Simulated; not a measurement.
# Lattice dynamics of TaC (Fm-3m)

Task: relax TaC (Fm-3m), then find its harmonic phonons.

Main program and level: unnamed code; DFT PBEsol, scalar-relativistic, plane waves, norm-conserving pseudopotentials.

The database entry behind the starting cell differs from later determinations by our own check (0.1 to 0.3 % short, probably kX units), so it need not match the best structure at ambient conditions.

## Step 1: Starting point

The structure is cubic, space group Fm-3m (No. 225). The conventional cell has a = 4.446 Å, b = 4.446 Å, c = 4.446 Å, α = 90.00°, β = 90.00°, γ = 90.00°. Nearest to Ta lie 6 C at 2.22 Å. C has 6 Ta at 2.22 Å nearest. Farther neighbours are not listed.

## Step 2: Bringing the structure to rest

The cell and atoms are relaxed, since residual forces and stress would shift the frequencies.

Input file input.yaml:

```yaml
crystal:
  lattice:
    - [0.0, 2.223, 2.223]
    - [2.223, 0.0, 2.223]
    - [2.223, 2.223, 0.0]
  atoms:
    - { symbol: Ta, position: [0.0, 0.0, 0.0] }
    - { symbol: C, position: [0.5, 0.5, 0.5] }
kpoints:
  mp_grid: { grid: [14, 14, 14] }
hamiltonian:
  xc: pbesol
  pseudopotentials: { kind: nc }
scf:
  occupations: { method: gaussian, width: 0.1 }
output:
  forces: true
  stress: true
  eigenvalues: true
  write_density: true
  write_potential: true
  elf: true
  volumetric_format: npy
relax:
  adjacent_minimum: "off"
  f_tol: 0.005
  max_steps: 80
  cell: { stress_tol: 0.05 }
```

Started as:

```console
dft run input.yaml --threads 4 --pin off --max-ram 7168MiB --backend cpu --events-out ev --progress --plain --runs-dir out
```

Numbers of over 12 decimals in the logs are rounded to 6 here.

The program printed:

```text
Engine: dft, aarch64-unknown-linux-gnu
Pseudopotentials: kind: nc
Pseudopotential: Ta, nc, valence charge 13, recommended cutoff 789.130201 eV (normal), Ta.nc.paw (PseudoDojo's, or run here from an input of PseudoDojo's: the run reads no file of this project's for it)
Pseudopotential: C, nc, valence charge 4, recommended cutoff 1115.666836 eV (normal), C.nc.paw (PseudoDojo's, or run here from an input of PseudoDojo's: the run reads no file of this project's for it)
Functional definition: PBEsol
  exchange = pbesol_x
  correlation = pbesol_c
Crystal: 2 atoms, lattice volume = 21.971 Å³
Basis set: ecut = 1115.666836 eV, 1837 PW (Γ), exchange–correlation on 72×72×72 points (8 copies of the dense FFT grid, shifted against one another)
Bands: 13, of which v1, the nominal top of the filled ones, is band 9 counted from 1 (8 counted from 0)
Symmetry: 48 space group operations
Space group: Fm-3m (ITA 225), of the structure as read, at distance tolerance 2.8e-5 Å
k-points: 104 of 2744
Non-local potential: Ta, projectors of the file, l = 0: 2, l = 1: 2, l = 2: 2, l = 3: 2
Non-local potential: C, projectors of the file, l = 0: 2, l = 1: 2
Initial density: superposition of atomic densities (chi_scale 0.1, normalization cell, long waves kept (reshape's long-wave potential 0.00 eV rms))
Initial wavefunctions: pseudopotential atomic-orbital guess
Functional: x = pbesol(κ = 0.804, μ = 0.123457), c = pbesol(β = 0.046)
SCF iter   1: F=—  HF=-1936.674256 eV  |F-HF|=—  |Δ(HF+E_count)|=         —  Δρ=1.09e-1  dr2=3.62e0  ethr=3.10e-3  ⟨swp⟩=6.0  Hψ=8614  notcnv=0
preconditioner: auto → none  [metal: Δε(μ)=0.051 eV  Ē_g=11.094 eV  σ=0.100 eV  W_gap=0.28  n_scr=8 (ndim 8)  ℏωp=23.8 eV  f_vac=0.000  D(μ)=0.87/eV (n_scr^D=8)  sad-step TF]
SCF iter   2: F=—  HF=-1935.793530 eV  |F-HF|=—  |Δ(HF+E_count)|=   8.81e-1  Δρ=3.25e-2  dr2=2.54e-1  ethr=3.10e-3  ⟨swp⟩=3.0  Hψ=3162  notcnv=0  defer=40
SCF iter   3: F=—  HF=-1935.735969 eV  |F-HF|=—  |Δ(HF+E_count)|=   5.76e-2  Δρ=9.32e-3  dr2=7.57e-3  ethr=1.50e-3  ⟨swp⟩=2.3  Hψ=2158  notcnv=0  defer=40
SCF iter   4: F=—  HF=-1935.735658 eV  |F-HF|=—  |Δ(HF+E_count)|=   3.11e-4  Δρ=1.01e-3  dr2=2.01e-4  ethr=4.45e-5  ⟨swp⟩=1.7  Hψ=1668  notcnv=0  defer=40
SCF iter   5: F=—  HF=-1935.735623 eV  |F-HF|=—  |Δ(HF+E_count)|=   3.53e-5  Δρ=1.65e-4  dr2=2.65e-6  ethr=1.18e-6  ⟨swp⟩=2.1  Hψ=2198  notcnv=0  defer=40
SCF iter   6: F=—  HF=-1935.735620 eV  |F-HF|=—  |Δ(HF+E_count)|=   2.95e-6  Δρ=4.26e-5  dr2=7.02e-8  ethr=5.88e-10  ⟨swp⟩=14.5  Hψ=12415  notcnv=0
SCF iter   7: F=-1935.735620 eV  HF=-1935.735620 eV  |F-HF|=4.88e-9  |Δ(HF+E_count)|=   9.20e-9  Δρ=6.70e-6  dr2=5.84e-9  ethr=4.13e-10  ⟨swp⟩=7.0  Hψ=9056  notcnv=0
SCF 1 converged in 7 iterations: F = -1935.735620 eV  dr2 = 5.84e-9
relax step   1: F+E_penalty+E_count = -1935.73561957 eV  Δ(F+E_penalty+E_count) = +0.000e0 eV  max|allowed force component| = 5.358e-30 eV/Å  Δτ_max = 0.0000 Å  P = -1.447 GPa  Ω = 21.971 Å³  (7 SCF iters, dr2 threshold 1.00e-7 eV, accepted)
Crystal: 2 atoms, lattice volume = 21.825 Å³
Initial density: handed on by an earlier stage of this run
Initial wavefunctions: those handed on with the density
iter 1 solved again at ethr=3.32e-6 eV; its pass at ethr=3.10e-3 eV (dr2=5.65e-4 eV) is discarded
SCF iter   1: F=—  HF=-1935.736089 eV  |F-HF|=—  |Δ(HF+E_count)|=         —  Δρ=1.32e-3  dr2=4.58e-4  ethr=3.32e-6  ⟨swp⟩=2.1  Hψ=8822  notcnv=0
preconditioner: auto → none  [metal: Δε(μ)=0.052 eV  Ē_g=10.442 eV  σ=0.100 eV  W_gap=0.27  n_scr=8 (ndim 8)  ℏωp=23.8 eV  f_vac=0.000  D(μ)=0.90/eV (n_scr^D=8)]
SCF iter   2: F=—  HF=-1935.736011 eV  |F-HF|=—  |Δ(HF+E_count)|=   7.74e-5  Δρ=7.64e-4  dr2=1.65e-4  ethr=2.70e-6  ⟨swp⟩=2.0  Hψ=1813  notcnv=0
SCF iter   3: F=—  HF=-1935.735968 eV  |F-HF|=—  |Δ(HF+E_count)|=   4.36e-5  Δρ=1.19e-4  dr2=2.01e-6  ethr=9.70e-7  ⟨swp⟩=2.4  Hψ=1801  notcnv=0
SCF iter   4: F=-1935.735967 eV  HF=-1935.735967 eV  |F-HF|=2.05e-8  |Δ(HF+E_count)|=   8.24e-7  Δρ=2.69e-5  dr2=6.78e-8  ethr=1.18e-9  ⟨swp⟩=12.0  Hψ=11657  notcnv=0
SCF 2 converged in 4 iterations: F = -1935.735967 eV  dr2 = 6.78e-8
relax step   2: F+E_penalty+E_count = -1935.73596696 eV  Δ(F+E_penalty+E_count) = -3.474e-4 eV  max|allowed force component| = 5.045e-30 eV/Å  Δτ_max = 0.0000 Å  P = +0.829 GPa  Ω = 21.825 Å³  energy of the carried Pulay correction = +6.060e-5 eV  (4 SCF iters, dr2 threshold 2.00e-7 eV, accepted)
Crystal: 2 atoms, lattice volume = 21.878 Å³
iter 1 solved again at ethr=4.48e-7 eV; its pass at ethr=3.10e-3 eV (dr2=7.62e-5 eV) is discarded
SCF iter   1: F=—  HF=-1935.736097 eV  |F-HF|=—  |Δ(HF+E_count)|=         —  Δρ=4.79e-4  dr2=6.06e-5  ethr=4.48e-7  ⟨swp⟩=2.1  Hψ=8791  notcnv=0
preconditioner: auto → none  [metal: Δε(μ)=0.057 eV  Ē_g=10.413 eV  σ=0.100 eV  W_gap=0.30  n_scr=8 (ndim 8)  ℏωp=23.8 eV  f_vac=0.000  D(μ)=0.89/eV (n_scr^D=8)]
SCF iter   2: F=—  HF=-1935.736087 eV  |F-HF|=—  |Δ(HF+E_count)|=   1.01e-5  Δρ=2.79e-4  dr2=2.25e-5  ethr=3.57e-7  ⟨swp⟩=2.0  Hψ=1816  notcnv=0
SCF iter   3: F=—  HF=-1935.736081 eV  |F-HF|=—  |Δ(HF+E_count)|=   5.81e-6  Δρ=3.67e-5  dr2=2.10e-7  ethr=1.32e-7  ⟨swp⟩=2.4  Hψ=1815  notcnv=0
SCF iter   4: F=-1935.736081 eV  HF=-1935.736081 eV  |F-HF|=3.91e-9  |Δ(HF+E_count)|=   1.08e-7  Δρ=7.74e-6  dr2=7.38e-9  ethr=1.18e-9  ⟨swp⟩=10.3  Hψ=10322  notcnv=0
SCF 3 converged in 4 iterations: F = -1935.736081 eV  dr2 = 7.38e-9
relax step   3: F+E_penalty+E_count = -1935.73608082 eV  Δ(F+E_penalty+E_count) = -1.139e-4 eV  max|allowed force component| = 3.471e-29 eV/Å  Δτ_max = 0.0000 Å  P = -0.005 GPa  Ω = 21.878 Å³  energy of the carried Pulay correction = +3.857e-5 eV  (4 SCF iters, dr2 threshold 2.00e-7 eV, accepted)
Initial wavefunctions: pseudopotential atomic-orbital guess (no wavefunctions were taken with the density)
iter 1 solved again at ethr=2.17e-8 eV; its pass at ethr=3.10e-3 eV (dr2=3.70e-6 eV) is discarded
SCF iter   1: F=—  HF=-1935.736047 eV  |F-HF|=—  |Δ(HF+E_count)|=         —  Δρ=9.10e-6  dr2=7.24e-9  ethr=2.17e-8  ⟨swp⟩=4.3  Hψ=13922  notcnv=0
preconditioner: auto → none  [metal: Δε(μ)=0.056 eV  Ē_g=10.415 eV  σ=0.100 eV  W_gap=0.29  n_scr=8 (ndim 8)  ℏωp=23.8 eV  f_vac=0.000  D(μ)=0.89/eV (n_scr^D=8)]
SCF iter   2: F=—  HF=-1935.736046 eV  |F-HF|=—  |Δ(HF+E_count)|=   1.04e-6  Δρ=4.07e-6  dr2=9.87e-10  ethr=4.26e-11  ⟨swp⟩=2.4  Hψ=2385  notcnv=0
SCF iter   3: F=—  HF=-1935.736046 eV  |F-HF|=—  |Δ(HF+E_count)|=  7.64e-10  Δρ=1.52e-6  dr2=3.65e-10  ethr=5.80e-12  ⟨swp⟩=2.0  Hψ=1840  notcnv=0
SCF iter   4: F=-1935.736046 eV  HF=-1935.736046 eV  |F-HF|=1.77e-11  |Δ(HF+E_count)|=  6.14e-11  Δρ=6.19e-7  dr2=1.93e-11  ethr=1.00e-12  ⟨swp⟩=6.4  Hψ=8292  notcnv=0
SCF 4 converged in 4 iterations: F = -1935.736046 eV  dr2 = 1.93e-11
relax step   4: F+E_penalty+E_count = -1935.73604584 eV  Δ(F+E_penalty+E_count) = +3.498e-5 eV  max|allowed force component| = 4.076e-29 eV/Å  Δτ_max = 0.0000 Å  P = -0.008 GPa  Ω = 21.878 Å³  stress off target by 8.06e-3 GPa  SCF on the basis re-selected at this cell (its energy is not comparable with the rows above)  (4 SCF iters)
basis re-selected at this cell: Δ(F+E_penalty+E_count) = +3.498e-5 eV, ΔP = -0.003 GPa vs the last step (what re-selecting the basis moved, of the pressure what is left beyond the Pulay correction that the steps carried, after the strain that the cell walked since its last selection, with what the two solves' SCF thresholds leave and, on support functions, any second-order correction that the steps lacked; it is no m [...]
SCF converged after 4 iterations
Free energy (F): -1935.736046 eV
Harris-Foulkes:  -1935.736046 eV  (|F-HF|=1.77e-11)
Internal energy: -1935.731588 eV  (E = F + TS)
E sigma→0 (E₀):  -1935.733817 eV
Entropy (-TS):   -0.004458 eV (-2.229 meV/atom)
Fermi energy:    20.024993 eV
--- Per-component energies (eV) ---
  E_band       = -65.204389
  E_kinetic    = 578.359836
  E_local      = -808.005276  (includes V_loc(G=0)·N_el)
  E_nonlocal   = 117.755062
  E_hartree    = 194.757641
  E_xc         = -459.298909
  E_vxc        = -342.829254  (∫ρ·V_xc dr)
  E_ewald      = -1559.299941
  E_smearing   = -0.004458  (= −TS)
  E_closure    = 0.000000  (closes the sum)
  Σ components = -1935.736046   (vs F -1935.736046, Δ=0.00e0)
--- Forces (eV/Å), atoms counted from 1 ---
  atom   1  Ta     0.00000000    -0.00000000     0.00000000
  atom   2  C     -0.00000000     0.00000000     0.00000000
  max |Σ_I F_I| component: 6.99e-29 eV/Å
--- Stress (GPa, compression-positive) ---
       -0.008061      -0.000000      -0.000000
       -0.000000      -0.008061      -0.000000
       -0.000000      -0.000000      -0.008061
  P = ⅓ Tr σ = -0.0081 GPa (-0.081 kbar)
--- Band table (eV; the first three rows and the last of 104) ---
  k-point 0: bands = [... 5 lower, 18.5917, 18.5917, 18.5917, 19.4690, 19.4690, 19.4690, 20.6210, 20.6210]
  k-point 1: bands = [... 5 lower, 17.8541, 18.2347, 18.2347, 19.0878, 19.0878, 19.9016, 21.6495, 21.6495]
  k-point 2: bands = [... 5 lower, 16.6347, 17.1999, 17.1999, 19.3816, 19.3816, 20.3576, 23.2426, 23.2426]
  k-point 103: bands = [... 5 lower, 14.7533, 14.9191, 14.9752, 20.9064, 22.2430, 24.1462, 24.9165, 26.5408]
--- Relaxed structure (3 steps of the walk, 3 accepted, 1 SCFs on fresh bases) ---
  F+E_penalty+E_count = -1935.73604584 eV   max|allowed force component| = 4.076e-29 eV/Å   (the final SCF, on the basis selected at the relaxed cell)
  cell:  # Å, volume = 21.8780 Å³
    - [0, 2.219861, 2.219861]
    - [2.219861, 0, 2.219861]
    - [2.219861, 2.219861, 0]
  atoms:
    - { symbol: Ta, position: [0, 0, 0] }
    - { symbol: C, position: [0.500000, 0.500000, 0.500000] }
```

Wall time 15 s (4 threads of Arm Neoverse N1, shared host); peak memory 0.41 GiB.

Relaxation path:

| step | energy less that of the first step (eV) | largest force component (eV/Å) | pressure (GPa) | volume (Å³) |
| --- | --- | --- | --- | --- |
| 1 | 0.0000 | 0.0000 | -1.45 | 21.97 |
| 2 | -0.0003 | 0.0000 | 0.83 | 21.83 |
| 3 | -0.0005 | 0.0000 | 0.00 | 21.88 |
| 4* | -0.0004 | 0.0000 | -0.01 | 21.88 |

Relaxation steps marked * repeat the geometry before them on a plane-wave basis chosen anew for their cell, so energy and pressure can jump there.

The run keeps the 48 symmetry operations that it works with, so distortions that break them were not tested.

| conventional cell, symmetrised | before | after | change |
| --- | --- | --- | --- |
| a (Å) | 4.446 | 4.440 | -0.1 % |
| b (Å) | 4.446 | 4.440 | -0.1 % |
| c (Å) | 4.446 | 4.440 | -0.1 % |
| volume (Å³/atom) | 10.99 | 10.94 | -0.4 % |

The relaxed structure:

```cif
data_structure
_symmetry_space_group_name_H-M 'P 1'
_symmetry_Int_Tables_number 1
_cell_length_a 3.1394
_cell_length_b 3.1394
_cell_length_c 3.1394
_cell_angle_alpha 60.000
_cell_angle_beta 60.000
_cell_angle_gamma 60.000
_cell_volume 21.88
loop_
_atom_site_label
_atom_site_type_symbol
_atom_site_fract_x
_atom_site_fract_y
_atom_site_fract_z
_atom_site_occupancy
Ta1 Ta 0.00000 0.00000 0.00000 1
C2 C 0.50000 0.50000 0.50000 1
```

Numbers from this step:

```
pressure          : -0.008061 GPa
volume per atom   : 10.94 Å³
gap on the k-mesh : 0 eV
```

Electrostatic potential energy in the ac plane of the conventional cell at fractional y = 0.000, with atoms of Ta and C within 0.2 Å of it. With pseudopotentials it is smooth inside the atoms' cores, unlike the true potential.

Ten even steps from '0' (-135 eV) to '9' (18 eV), each cell a mean:
```
02799865799850
46899988999975
88999999999998
99999999999999
99999876799999
78998621479997
47998400169985
57998500279986
89999754689998
99999988899999
99999999999999
67999999999987
14799977899862
01699854799840
```
Columns run along a (4.4 Å; values clipped at the 3rd and 97th percentile), rows up along c (4.4 Å), edges of the conventional cell, whose origin can differ from the input's. Atoms in or near the plane, at fractional coordinates: Ta at (0.00, 0.00), Ta at (0.50, 0.50), C at (0.50, 0.00), C at (0.00, 0.50).

ELF in the ac plane of the conventional cell at fractional y = 0.000, with atoms of Ta and C within 0.2 Å of it. It is the smooth field of the valence electrons, not physical close to the nuclei.

Ten even steps from '0' (0.06) to '9' (0.78), each cell a mean:
```
59727932794496
99426998984279
43125677753124
44332222222344
99731478622589
58943998962797
05944951882782
27944965972793
89842799942699
77531244312567
22223444433222
86225899973147
89627975894399
18827820594495
```
Columns run along a (4.4 Å), rows up along c (4.4 Å), edges of the conventional cell, whose origin can differ from the input's. Atoms in or near the plane, at fractional coordinates: Ta at (0.00, 0.00), Ta at (0.50, 0.50), C at (0.50, 0.00), C at (0.00, 0.50).

Valence density in the ac plane of the conventional cell at fractional y = 0.000, with atoms of Ta and C within 0.2 Å of it. It is the smooth field of the valence electrons, not physical close to the nuclei.

Ten even steps from '0' (0.3 e/Å³) to '9' (4.6 e/Å³), each cell a mean:
```
79400232210179
85100122100037
21000000000001
00000000000000
11000144200001
32101599820012
13102874940022
22101797940023
21000378510012
00000012100000
00000000000000
42000011100014
98200123210159
49400221310287
```
Columns run along a (4.4 Å), rows up along c (4.4 Å), edges of the conventional cell, whose origin can differ from the input's. Atoms in or near the plane, at fractional coordinates: Ta at (0.00, 0.00), Ta at (0.50, 0.50), C at (0.50, 0.00), C at (0.00, 0.50).

In this step the volume went from 10.99 to 10.94 Å³/atom.

## Step 3: Relaxing to small forces for the phonons

Phonons need a cell at rest on their own settings, so the relaxation is repeated with tight tolerances on forces and stress, using the mesh and the filling of the phonon run that follows.

Input file input.yaml:

```yaml
crystal:
  lattice:
    - [0.0, 2.2198608625, 2.2198608625]
    - [2.2198608625, 0.0, 2.2198608625]
    - [2.2198608625, 2.2198608625, 0.0]
  atoms:
    - { symbol: Ta, position: [0.0, 0.0, 0.0] }
    - { symbol: C, position: [0.5, 0.5, 0.5] }
kpoints:
  mp_grid: { grid: [16, 16, 16] }
hamiltonian:
  xc: pbesol
  pseudopotentials: { kind: nc }
scf:
  occupations: { method: methfessel_paxton, width: 0.15 }
output:
  forces: true
  stress: true
  eigenvalues: true
relax:
  adjacent_minimum: "off"
  f_tol: 0.001
  max_steps: 60
  cell: { stress_tol: 0.01 }
```

The program printed:

```text
[...]
Crystal: 2 atoms, lattice volume = 21.878 Å³
Basis set: ecut = 1115.666836 eV, 1837 PW (Γ), exchange–correlation on 72×72×72 points (8 copies of the dense FFT grid, shifted against one another)
Bands: 13, of which v1, the nominal top of the filled ones, is band 9 counted from 1 (8 counted from 0)
Symmetry: 48 space group operations
[...]
k-points: 145 of 4096
[...]
k-point 144: bands = [... 5 lower, 14.6159, 14.9366, 14.9366, 21.5927, 21.5927, 24.1450, 24.9961, 26.4955]
--- Relaxed structure (3 steps of the walk, 3 accepted, 1 SCFs on fresh bases) ---
[...]
cell:  # Å, volume = 21.8733 Å³
    - [0, 2.219704, 2.219704]
    - [2.219704, 0, 2.219704]
    - [2.219704, 2.219704, 0]
  atoms:
    - { symbol: Ta, position: [0, 0, 0] }
    - { symbol: C, position: [0.5, 0.5, 0.5] }
[key lines of the parts left out:]
SCF converged after 4 iterations
Free energy (F): -1935.742832 eV
Fermi energy:    19.913241 eV
P = ⅓ Tr σ = -0.0000 GPa (-0.000 kbar)
```

Wall time 17 s (4 threads); peak memory 0.44 GiB.

Little changed from the start: no atom moved by 0.005 Å and no cell edge by 0.1 %.

Numbers from this step:

| Quantity | Value |
| --- | --- |
| pressure | -6.10e-6 GPa |

The forces vanish by symmetry and the pressure is 0.000 GPa, within the tolerances set. The cell now holds 10.94 Å³/atom.

## Step 4: Modes at Γ

The zone centre comes first: it holds the modes that light can see, as far as symmetry allows. No field response is asked, since the mesh shows no gap.

input.yaml, the sections that differ from step 3:

```yaml
crystal:
  lattice:
    - [0.0, 2.219703768, 2.219703768]
    - [2.219703768, 0.0, 2.219703768]
    - [2.219703768, 2.219703768, 0.0]
  atoms:
    - { symbol: Ta, position: [0.0, 0.0, 0.0] }
    - { symbol: C, position: [0.5, 0.5, 0.5] }
output:
  eigenvalues: true
phonons:
  method: dfpt
# kpoints, hamiltonian, scf: as in step 3
# relax: removed
```

The program printed:

```text
[...]
Crystal: 2 atoms, lattice volume = 21.873 Å³
Basis set: ecut = 1115.666836 eV, 1837 PW (Γ), exchange–correlation on 72×72×72 points (8 copies of the dense FFT grid, shifted against one another)
Bands: 13, of which v1, the nominal top of the filled ones, is band 9 counted from 1 (8 counted from 0)
Symmetry: 48 space group operations
k-points: 349 of 4096 (irreducible under 8 space group operations, time reversal used)
[...]
SCF iter   1: F=—  HF=-1936.682786 eV  |F-HF|=—  |Δ(HF+E_count)|=         —  Δρ=1.09e-1  dr2=3.62e0  ethr=3.10e-3  ⟨swp⟩=5.8  Hψ=28450  notcnv=0
[...]
SCF iter   2: F=—  HF=-1935.802962 eV  |F-HF|=—  |Δ(HF+E_count)|=   8.80e-1  S|Δr|=    0.00e0  Δρ=3.27e-2  dr2=2.61e-1  ethr=3.10e-3  ⟨swp⟩=6.0  Hψ=47593  notcnv=0  defer=102
automatic band count: the SCF goes on with 17 bands, as 13 were too few: they end inside the smearing window of the response
SCF iter   3: F=—  HF=-1935.743796 eV  |F-HF|=—  |Δ(HF+E_count)|=   5.92e-2  S|Δr|=    0.00e0  Δρ=9.82e-3  dr2=8.32e-3  ethr=1.54e-3  ⟨swp⟩=2.0  Hψ=10361  notcnv=0  defer=872
[...]
SCF iter   9: F=-1935.742832 eV  HF=-1935.742832 eV  |F-HF|=9.09e-13  |Δ(HF+E_count)|=  1.61e-11  S|Δr|=    0.00e0  Δρ=8.86e-8  dr2=1.21e-12  ethr=1.00e-12  ⟨swp⟩=11.8  Hψ=33727  notcnv=0
SCF 1 converged in 9 iterations: F = -1935.742832 eV  dr2 = 1.21e-12
DFPT response loops at Γ: preconditioner auto → Kerker (q_TF=auto, 2.616 Å⁻¹) (partly filled bands, converged f_vac=0.000); β = 1.00, the filter's whole step (`scf.mixing.beta` (0.50) is not read by the response loops under this deck's `scf.mixing.preconditioner`; to damp them name `kerker` or `kerker_dos`, under which they read `scf.mixing.beta`, and type it under 1.00, their step now; both keys bind the ground state too); Broyden in place of MSR1
SCF converged after 9 iterations
[...]
Free energy (F): -1935.742832 eV
[...]
Internal energy: -1935.744068 eV  (E = F + TS)
E sigma→0 (E₀):  -1935.743141 eV
Entropy (-TS):   0.001237 eV (0.618 meV/atom)
Fermi energy:    19.913241 eV
[...]
--- Band table (eV; the first three rows and the last of 349) ---
  k-point 0: bands = [... 5 lower, 18.5912, 18.5912, 18.5912, 19.4824, 19.4824, 19.4824, 20.6207, 20.6207, ... 4 higher]
  k-point 1: bands = [... 5 lower, 17.9934, 18.3428, 18.3428, 19.1027, 19.1027, 19.8440, 21.4714, 21.4714, ... 4 higher]
  k-point 2: bands = [... 5 lower, 16.9590, 17.4705, 17.4705, 19.2691, 19.2691, 20.2627, 22.8340, 22.8340, ... 4 higher]
  k-point 348: bands = [... 5 lower, 14.6159, 14.9366, 14.9366, 21.5927, 21.5927, 24.1450, 24.9961, 26.4955, ... 4 higher]
--- Phonons (Γ-DFPT): 2 representative perturbations + reference, on 349 of 4096 k-points (Σ response iterations 6) ---
  k mesh reduced under 8 symmetry operations, with k and −k counted as one. Each operation leaves every solved perturbation unchanged. A smaller set is not used because it would not reduce the number of displacements times k-points to solve
  ASR residual: 1.235e-4 → 0.000e0 eV/Å²; symmetrization residual: 8.430e-7 eV/Å²
  ASR residual per site (eV/Å²): 1.24e-4 8.16e-5
  Γ frequencies (cm⁻¹): 0.00 0.00 0.00 563.43 563.43 563.43
  non-analytic LO–TO correction: not included (Born effective charges unavailable; polar crystals: no LO–TO splitting at Γ)
```

The job ended after 48 s (4 threads; peak memory 1.3 GiB).

This step gave:

- sum-rule residual before enforcement: 1.24e-4 eV/Å²
- point group: m-3m
- highest optical mode at the zone centre (no LO-TO term): 563.4 cm⁻¹
- lowest optical zone-centre mode: 563.4 cm⁻¹

Patterns of degenerate modes are one choice out of their space. Modes at Γ, with each element's share of the kinetic energy:

| mode | frequency (cm⁻¹) | symmetry | Ta % | C % |
| --- | --- | --- | --- | --- |
| 1 | 0.0 | acoustic | 94 | 6 |
| 2 | 0.0 | acoustic | 94 | 6 |
| 3 | 0.0 | acoustic | 94 | 6 |
| 4 | 563.4 | T1u | 6 | 94 |
| 5 | 563.4 | T1u | 6 | 94 |
| 6 | 563.4 | T1u | 6 | 94 |

Displacements in mode 5 (563.4 cm⁻¹), the largest set to 1:
```
Ta1  0.00  0.00 -0.07
C2   0.00  0.03  1.00
```

Before it was imposed, the acoustic sum rule was missed by 1.2e-4 eV/Å². Small misses are needed for a sound result but don't prove that mesh and cutoff are converged. The lowest optical mode is real, 563 cm⁻¹.

(Continued in part 2 of 2.)

[Logs are printed without paths, hosts, clocks, repeated set-up lines and the standing remarks that a program may print on its own settings, such as how far it seeks lower states.]

[Hosts, paths, dates, database ids (printed as entryN), source tags and the programs' standing remarks are cut or masked in the printed files.]
